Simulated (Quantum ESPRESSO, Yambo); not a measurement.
# A GW run on SiC (F-43m) in Yambo, with inputs changed

What do changed inputs do to GW on SiC (F-43m)?

Program: Yambo 5.3.0. Level of theory: PBE and many-body steps on it, plane waves. Results are calculated unless marked as measured.

### 1. The starting structure

It takes space group F-43m (No. 216, cubic). Conventional cell: a = 4.358 Å, b = 4.358 Å, c = 4.358 Å, α = 90.00°, β = 90.00°, γ = 90.00°. Nearest to Si lie 4 C at 1.89 Å. Nearest to C lie 4 Si at 1.89 Å. Farther neighbours are not listed.

As a file:

```
Si C
1.0
     0.00000    2.17900    2.17900
     2.17900    0.00000    2.17900
     2.17900    2.17900    0.00000
Si C
1 1
Direct
  0.00000 0.00000 0.00000
  0.25000 0.25000 0.25000
```

The cell and positions come from the Crystallography Open Database and are kept as given unless a step says otherwise.

### 2. Base

This step: Yambo 5.3.0; G0W0 on PBE, plane waves, norm-conserving pseudopotentials.

Now the one-shot GW correction: screening in the RPA, then the self-energy of the levels asked for.

gw2.in reads:

```
HF_and_locXC
gw0
dyson
ppa
em1d
rim_cut
RandQpts= 1000000
RandGvec= 1 RL
EXXRLvcs= 74 Ry
VXCRLvcs= 296 Ry
Chimod= "HARTREE"
% BndsRnXp
 1 | 103 |
%
NGsBlkXp= 17 Ry
% LongDrXp
 1 | 1 | 1 |
%
% GbndRnge
 1 | 103 |
%
DysSolver= "n"
ExtendOut
PPAPntXp= 27.21138 eV
% QPkrange
 1 | 1 | 3 | 6 |
 21 | 21 | 3 | 6 |
%
```

The run is started by

```sh
> OMP_NUM_THREADS=1 mpirun -n 8 yambo -F gw2.in -J gw2 -C gw2 > gw2.log
```

The log of the run:

```text
 Yambo, version 5.3.0

 [02] CORE Variables Setup
 =========================

  [... cell, symmetries and grids as in the set-up ...]

  [02.05] Energies & Occupations
  ==============================

  [X] === General ===
  [X] Electronic Temperature                        :  0.000000  0.000000 [eV K]
  [X] Bosonic    Temperature                        :  0.000000  0.000000 [eV K]
  [X] Finite Temperature mode                       : no
  [X] El. density                                   :  0.38662E+24 [cm-3]
  [X] Fermi Level                                   :  9.496070 [eV]

  [X] === Gaps and Widths ===
  [X] Conduction Band Min                           :  1.361356 [eV]
  [X] Valence Band Max                              :  0.000000 [eV]
  [X] Filled Bands                                  :   4
  [X] Empty Bands                                   :    5  248
  [X] Direct Gap                                    :  4.552961 [eV]
  [X] Direct Gap localized at k                     :  21
  [X] Indirect Gap                                  :  1.361356 [eV]
  [X] Indirect Gap between kpts                     :   1  21
  [X] Last valence band width                       :  4.691455 [eV]
  [X] 1st conduction band width                     :  5.721867 [eV]

 [03] Transferred momenta grid and indexing
 ==========================================

 IBZ Q-points                                      :  29
 BZ  Q-points                                      :   512

 K/Q-points units:
 rlu = crystal or reduced units; cc = cartesian coordinates; iku = interal k-units

 Q [ 1]         [rlu]:  0.000000  0.000000  0.000000
 Q [ 2]         [rlu]: -0.43259E-17 -0.43259E-17  0.12500
 Q [ 3]         [rlu]: -0.86518E-17 -0.86518E-17  0.25000
 Q [ 4]         [rlu]:  0.15249E-16 -0.12507E-16  0.37500
 Q [ 5]         [rlu]:  0.17304E-16  0.17304E-16 -0.50000
 Q [ 6]         [rlu]:  0.11797E-17  0.12500      0.12500
 Q [ 7]         [rlu]:  0.47690E-17  0.12500      0.25000
 Q [ 8]         [rlu]: -0.86518E-17  0.12500      0.37500
 Q [ 9]         [rlu]:  0.47861E-16  0.12500      0.50000
 Q [10]         [rlu]: -0.19076E-16  0.12500     -0.37500
     [... 17 further rows ...]
 Q [28]         [rlu]:  0.125000 -0.500000 -0.375000
 Q [29]         [rlu]:  0.250000 -0.500000 -0.250000

 [04] Coloumb potential Random Integration (RIM)
 ===============================================

  [04.01] RIM initialization
  ==========================

  * Diagonal components only detected *

  8 x (sBL volume)        :  0.027756 [a.u.]
  sBZ random points       :  1000000
  Points outside the sBZ  :   7996195
  RL volume               :  1.776402 [a.u.]
  Integrated volume       :  1.777248 [a.u.]

  [04.02] RIM integrals
  =====================

  Gamma point sphere radius             :  0.054921 [a.u.]
  Points outside the sphere             :   799659
  [Int_sBZ(q=0) 1/q^2]*(Vol_sBZ)^(-1/3) =:  7.764404
                                 should be <:  7.795600

  Summary of Coulomb integrals for non-metallic bands |Q|[au] RIM/Bare

  Q [1] 0.100000E-4 0.995998 * Q [2] 0.165183 1.065683
  Q [6] 0.190736 1.063731 * Q [12] 0.269742 1.025994
  Q [7] 0.316301 1.019604 * Q [3] 0.330365 1.017314
  Q [13] 0.381473 1.013697 * Q [11] 0.415701 1.010763
  Q [22] 0.426500 1.010819 * Q [8] 0.467207 1.008998
  Q [14] 0.495548 1.008132 * Q [4] 0.495548 1.008039
[...]
Q [27] 0.687710 1.004193 * Q [24] 0.713671 1.003899
  Q [26] 0.732537 1.003974 * Q [21] 0.762946 1.003552
  Q [28] 0.786427 1.003415 * Q [20] 0.809226 1.003109
  Q [29] 0.853000 1.003005

 [05] Dipoles
 ============

  [05.01] Setup: observables and procedures
  =========================================

 [06] Dynamic Dielectric Matrix (PPA)
 ====================================

 [SLK-Inversion]  Pools        :  2
 [SLK-Inversion]  BLACS grid   :  2  2

 [WR./gw2//ndb.pp]---------------------------------------------------------------
  Brillouin Zone Q/K grids (IBZ/BZ)                :    29   512    29   512
  RL vectors                                       :  2085 [WF]
  Coulomb cutoff potential                         : none
  Electronic Temperature                           :  0.000000 [K]
  Bosonic    Temperature                           :  0.000000 [K]
  PPA    diel. fun.  energies                      : Perdew, Burke & Ernzerhof(X)+Perdew, Burke & Ernzerhof(C)
  wavefunctions                                    : Perdew, Burke & Ernzerhof(X)+Perdew, Burke & Ernzerhof(C)
  Global Gauge                                     : length
  X matrix size                                    :  181
  X band range                                     :    1  103
  X e/h energy range                               : -1.000000 -1.000000 [eV]
  X Time ordering                                  : R
  X Hxc Kernel                                     : HARTREE
  X Drude frequency                                :  0.000000  0.000000
  X poles                                          :  100.0000 [o/o]
  RL vectors in the sum                            :  2085
  [r,Vnl] included                                 : yes
  Field direction                                  :  0.577350E-5  0.577350E-5  0.577350E-5
  BZ energy Double Grid                            : no
  BZ energy DbGd points                            : 0
  BZ Q point size factor                           : -1.000000
  X Optical Averaged directions                    : none

 [07] Local Exchange-Correlation + Non-Local Fock
 ================================================

 [VXC] Plane waves :  12039
 [EXS] Plane waves :  1471

 QP @ state[ 1 ] K range:  1  1
 QP @ state[ 1 ] b range:   3   6
 QP @ state[ 2 ] K range:  21  21
 QP @ state[ 2 ] b range:   3   6

 [xc] Functional : Perdew, Burke & Ernzerhof(X)+Perdew, Burke & Ernzerhof(C)
 [xc] LIBXC used to calculate xc functional
  PP Number of Atomic Species                      :  2
  NLCC RL compoments                               :  12039
  PP Number of Atomic Species                      :  2
  NLCC RL compoments                               :  12039

 [xc] E_xc :  -3.046599 [Ha]
      E_xc :  -6.093199 [Ry]

  Local XC kind (lXC) : Perdew, Burke & Ernzerhof(X)+Perdew, Burke & Ernzerhof(C)
  Non-Local XC kind (nlXC) : Hartree-Fock

  Corrections @ K [1] :  [eV]
 <3|nlXC|3> = -17.48595  0.85885E-17 <3|lXC|3> = -14.92695  0.18882E-15
 <4|nlXC|4> = -17.48597  0.13922E-16 <4|lXC|4> = -14.92695  0.37763E-15
 <5|nlXC|5> = -7.612551 -0.79489E-18 <5|lXC|5> = -13.21444  0.37763E-15
 <6|nlXC|6> = -5.874987  0.24007E-17 <6|lXC|6> = -11.32898 -0.70808E-16

  Corrections @ K [21] :  [eV]
 <3|nlXC|3> = -17.35722  0.21913E-16 <3|lXC|3> = -13.56626 -0.94408E-16
 <4|nlXC|4> = -17.35722  0.14438E-16 <4|lXC|4> = -13.56626 -0.14161E-15
 <5|nlXC|5> = -6.473980  0.11082E-17 <5|lXC|5> = -10.50968 -0.17689E-16
 <6|nlXC|6> = -6.026423 -0.19547E-17 <6|lXC|6> = -10.77241 -0.16521E-15

 [08] Dyson equation: Newton solver
 ==================================

  [08.01] G0W0 (W PPA)
  ====================

  [  GW  ] Bands range     :    1  103
  [GW/PPA] G damping       :  0.100000 [eV]

  QP @ state[ 1 ] K range:  1  1
  QP @ state[ 1 ] b range:   3   6
  QP @ state[ 2 ] K range:  21  21
  QP @ state[ 2 ] b range:   3   6

   Sc/G bands                                       :    1  103
   Sc/G damping                                     :  0.100000 ev
   Sc bands terminator                              : no
   Sx RL components                                 :  1471

   QP @ state[ 1 ] K range                          :  1  1
   QP @ state[ 1 ] b range                          :   3   6
   QP @ state[ 2 ] K range                          :  21  21
   QP @ state[ 2 ] b range                          :   3   6
   GF energies kind                                 : Perdew, Burke & Ernzerhof(X)+Perdew, Burke & Ernzerhof(C)
   GF WF`s kind                                     : Perdew, Burke & Ernzerhof(X)+Perdew, Burke & Ernzerhof(C)
   Xs energies kind                                 : Perdew, Burke & Ernzerhof(X)+Perdew, Burke & Ernzerhof(C)
   Xs WF`s kind                                     : Perdew, Burke & Ernzerhof(X)+Perdew, Burke & Ernzerhof(C)

 [11] Game Over & Game summary
```

The job ended after 3.9 min (8 MPI ranks of Arm Neoverse V1, shared host; peak memory 3.1 GiB).

Numbers from this step:

| Property | Result |
| --- | --- |
| G0W0 gap on the points computed | 2.106 eV |
| starting gap on the mesh | 1.361 eV |
| k of the valence top | 0, 0, 0 |
| k of the conduction bottom | 0, -0.5, -0.5 |
| least direct G0W0 gap on the computed points | 5.605 eV |
| Z at the valence top | 0.7959 |
| Z at the conduction bottom | 0.8230 |

The gap on the mesh goes from 1.36 eV to 2.11 eV, a correction of +0.74 eV.

### 3. Fewer bands in the self-energy

gw6.in, as its differences from gw2.in of step 2:

```diff
@@ -19,3 +19,3 @@
 % GbndRnge
- 1 | 103 |
+ 1 | 24 |
 %
```

The run is started by

```sh
> OMP_NUM_THREADS=1 mpirun -n 8 yambo -F gw6.in -J gw6,gw2_W -C gw6 > gw6.log
```

The log of the run:

```text
 Yambo, version 5.3.0

 [02] CORE Variables Setup
 =========================

  [... cell, symmetries and grids as in the set-up ...]

  [02.05] Energies & Occupations
  ==============================

  [X] === General ===
  [X] Electronic Temperature                        :  0.000000  0.000000 [eV K]
  [X] Bosonic    Temperature                        :  0.000000  0.000000 [eV K]
  [X] Finite Temperature mode                       : no
  [X] El. density                                   :  0.38662E+24 [cm-3]
  [X] Fermi Level                                   :  9.496070 [eV]

  [X] === Gaps and Widths ===
  [X] Conduction Band Min                           :  1.361356 [eV]
  [X] Valence Band Max                              :  0.000000 [eV]
  [X] Filled Bands                                  :   4
  [X] Empty Bands                                   :    5  248
  [X] Direct Gap                                    :  4.552961 [eV]
  [X] Direct Gap localized at k                     :  21
  [X] Indirect Gap                                  :  1.361356 [eV]
  [X] Indirect Gap between kpts                     :   1  21
  [X] Last valence band width                       :  4.691455 [eV]
  [X] 1st conduction band width                     :  5.721867 [eV]

 [03] Transferred momenta grid and indexing
 ==========================================

 IBZ Q-points                                      :  29
 BZ  Q-points                                      :   512

 K/Q-points units:
 rlu = crystal or reduced units; cc = cartesian coordinates; iku = interal k-units

 Q [ 1]         [rlu]:  0.000000  0.000000  0.000000
 Q [ 2]         [rlu]: -0.43259E-17 -0.43259E-17  0.12500
 Q [ 3]         [rlu]: -0.86518E-17 -0.86518E-17  0.25000
[...]
Q [ 8]         [rlu]: -0.86518E-17  0.12500      0.37500
 Q [ 9]         [rlu]:  0.47861E-16  0.12500      0.50000
 Q [10]         [rlu]: -0.19076E-16  0.12500     -0.37500
     [... 17 further rows ...]
 Q [28]         [rlu]:  0.125000 -0.500000 -0.375000
 Q [29]         [rlu]:  0.250000 -0.500000 -0.250000

 [04] Coloumb potential Random Integration (RIM)
 ===============================================

 Summary of Coulomb integrals for non-metallic bands |Q|[au] RIM/Bare

 Q [1] 0.100000E-4 0.995998 * Q [2] 0.165183 1.065683
 Q [6] 0.190736 1.063731 * Q [12] 0.269742 1.025994
 Q [7] 0.316301 1.019604 * Q [3] 0.330365 1.017314
[...]
Q [26] 0.732537 1.003974 * Q [21] 0.762946 1.003552
 Q [28] 0.786427 1.003415 * Q [20] 0.809226 1.003109
 Q [29] 0.853000 1.003005

 [05] Dipoles
 ============

  [05.01] Setup: observables and procedures
  =========================================

 [06] Dynamic Dielectric Matrix (PPA)
 ====================================

   Sc/G bands                                       :   1  24
   Sc/G damping                                     :  0.100000 ev
   Sc bands terminator                              : no
   Sx RL components                                 :  1471

   QP @ state[ 1 ] K range                          :  1  1
   QP @ state[ 1 ] b range                          :   3   6
   QP @ state[ 2 ] K range                          :  21  21
   QP @ state[ 2 ] b range                          :   3   6
   GF energies kind                                 : Perdew, Burke & Ernzerhof(X)+Perdew, Burke & Ernzerhof(C)
   GF WF`s kind                                     : Perdew, Burke & Ernzerhof(X)+Perdew, Burke & Ernzerhof(C)
   Xs energies kind                                 : Perdew, Burke & Ernzerhof(X)+Perdew, Burke & Ernzerhof(C)
   Xs WF`s kind                                     : Perdew, Burke & Ernzerhof(X)+Perdew, Burke & Ernzerhof(C)

 [11] Game Over & Game summary
```

The job ended after 23 s (8 MPI ranks; peak memory 2.5 GiB; 3.1 min of CPU time).

Numbers from this step:

| Item | Value |
| --- | --- |
| G0W0 gap on the points computed | 1.889 eV |
| starting gap on the mesh | 1.361 eV |
| k of the valence top | 0, 0, 0 |
| k of the conduction bottom | 0, -0.5, -0.5 |
| least direct G0W0 gap on the computed points | 5.514 eV |
| Z at the valence top | 0.7998 |
| Z at the conduction bottom | 0.8254 |

### 4. Zero field direction

gw8.in, as its differences from gw6.in of step 3:

```diff
@@ -16,6 +16,6 @@
 % LongDrXp
- 1 | 1 | 1 |
+ 0 | 0 | 0 |
 %
 % GbndRnge
- 1 | 24 |
+ 1 | 103 |
 %
```

The run is started by

```sh
> OMP_NUM_THREADS=1 mpirun -n 8 yambo -F gw8.in -J gw8 -C gw8 > gw8.log
```

The log of the run:

```text
 Yambo, version 5.3.0

 [02] CORE Variables Setup
 =========================

  [... cell, symmetries and grids as in the set-up ...]

  [02.05] Energies & Occupations
  ==============================

  [X] === General ===
  [X] Electronic Temperature                        :  0.000000  0.000000 [eV K]
  [X] Bosonic    Temperature                        :  0.000000  0.000000 [eV K]
  [X] Finite Temperature mode                       : no
  [X] El. density                                   :  0.38662E+24 [cm-3]
  [X] Fermi Level                                   :  9.496070 [eV]

  [X] === Gaps and Widths ===
  [X] Conduction Band Min                           :  1.361356 [eV]
  [X] Valence Band Max                              :  0.000000 [eV]
  [X] Filled Bands                                  :   4
  [X] Empty Bands                                   :    5  248
  [X] Direct Gap                                    :  4.552961 [eV]
  [X] Direct Gap localized at k                     :  21
  [X] Indirect Gap                                  :  1.361356 [eV]
  [X] Indirect Gap between kpts                     :   1  21
  [X] Last valence band width                       :  4.691455 [eV]
  [X] 1st conduction band width                     :  5.721867 [eV]

 [03] Transferred momenta grid and indexing
 ==========================================

 IBZ Q-points                                      :  29
 BZ  Q-points                                      :   512

 K/Q-points units:
 rlu = crystal or reduced units; cc = cartesian coordinates; iku = interal k-units

 Q [ 1]         [rlu]:  0.000000  0.000000  0.000000
 Q [ 2]         [rlu]: -0.43259E-17 -0.43259E-17  0.12500
 Q [ 3]         [rlu]: -0.86518E-17 -0.86518E-17  0.25000
[...]
Q [6] 0.190736 1.063731 * Q [12] 0.269742 1.025994
  Q [7] 0.316301 1.019604 * Q [3] 0.330365 1.017314
[...]
Q [26] 0.732537 1.003974 * Q [21] 0.762946 1.003552
  Q [28] 0.786427 1.003415 * Q [20] 0.809226 1.003109
  Q [29] 0.853000 1.003005

 [05] Dipoles
 ============

  [05.01] Setup: observables and procedures
  =========================================

 [06] Dynamic Dielectric Matrix (PPA)
 ====================================

 [SLK-Inversion]  Pools        :  2
 [SLK-Inversion]  BLACS grid   :  2  2

 [WR./gw8//ndb.pp]---------------------------------------------------------------
  Brillouin Zone Q/K grids (IBZ/BZ)                :    29   512    29   512
  RL vectors                                       :  2085 [WF]
  Coulomb cutoff potential                         : none
  Electronic Temperature                           :  0.000000 [K]
  Bosonic    Temperature                           :  0.000000 [K]
  PPA    diel. fun.  energies                      : Perdew, Burke & Ernzerhof(X)+Perdew, Burke & Ernzerhof(C)
  wavefunctions                                    : Perdew, Burke & Ernzerhof(X)+Perdew, Burke & Ernzerhof(C)
  Global Gauge                                     : length
  X matrix size                                    :  181
  X band range                                     :    1  103
  X e/h energy range                               : -1.000000 -1.000000 [eV]
  X Time ordering                                  : R
  X Hxc Kernel                                     : HARTREE
  X Drude frequency                                :  0.000000  0.000000
  X poles                                          :  100.0000 [o/o]
  RL vectors in the sum                            :  2085
  [r,Vnl] included                                 : yes
  Field direction                                  :          NaN          NaN          NaN
  BZ energy Double Grid                            : no
  BZ energy DbGd points                            : 0

[ERROR] STOP signal received while in[06] Dynamic Dielectric Matrix (PPA)
[ERROR] LINEAR ALGEBRA driver [PARALLEL_lin_system]performing P(Z/C)GESV
```

Elapsed: 4.7 s, on 8 MPI ranks; peak memory 3.1 GiB.

The run stopped with an error after 4.7 s.

The program's words: [ERROR] STOP signal received while in[06] Dynamic Dielectric Matrix (PPA) [ERROR] LINEAR ALGEBRA driver [PARALLEL_lin_system]performing P(Z/C)GESV

The fault put into this input: zero field direction.

### 5. The runs together

Times are wall times on 8 MPI ranks of Arm Neoverse V1, shared host, good to a factor of about two.

```csv
run,mesh,bands,screening cutoff (eV),DFT gap (eV),gap on the mesh (eV),direct (eV),time
base,8×8×8,103,231.3,1.361,2.106,5.605,3.9 min
fewer bands in the self-energy,8×8×8,24,231.3,1.361,1.889,5.514,23 s
```

### 6. Summary of results

| Quantity | Value |
| --- | --- |
| base | 2.106 eV |
| fewer bands in the self-energy | 1.889 eV |
| known limits | not at the basis limit |

Fewer bands in the self-energy: −0.217 eV against base (keys changed: GbndRnge). Bands and cutoff are finite, so the gap is not at the basis limit. The miss can reach some tenths of an eV and take either sign; the mesh is an error of its own. In the G0W0 runs levels were corrected at 2 k points alone, so a gap called «on the mesh» is the least over those, and an edge elsewhere would be missed.

[Paths, hosts, dates, memory and timing lines, banners, echoed tables and standing remarks are left out of the program output.]

[Logs are printed without paths, hosts, clocks, repeated set-up lines and the standing remarks that a program may print on its own settings, such as how far it seeks lower states.]

[Runs of the session that timed out or met a known fault of the program may be left out.]

[Hosts, paths, dates, database ids (printed as entryN), source tags and the programs' standing remarks are cut or masked in the printed files.]

[This study's Quantum ESPRESSO runs used version 7.5.]
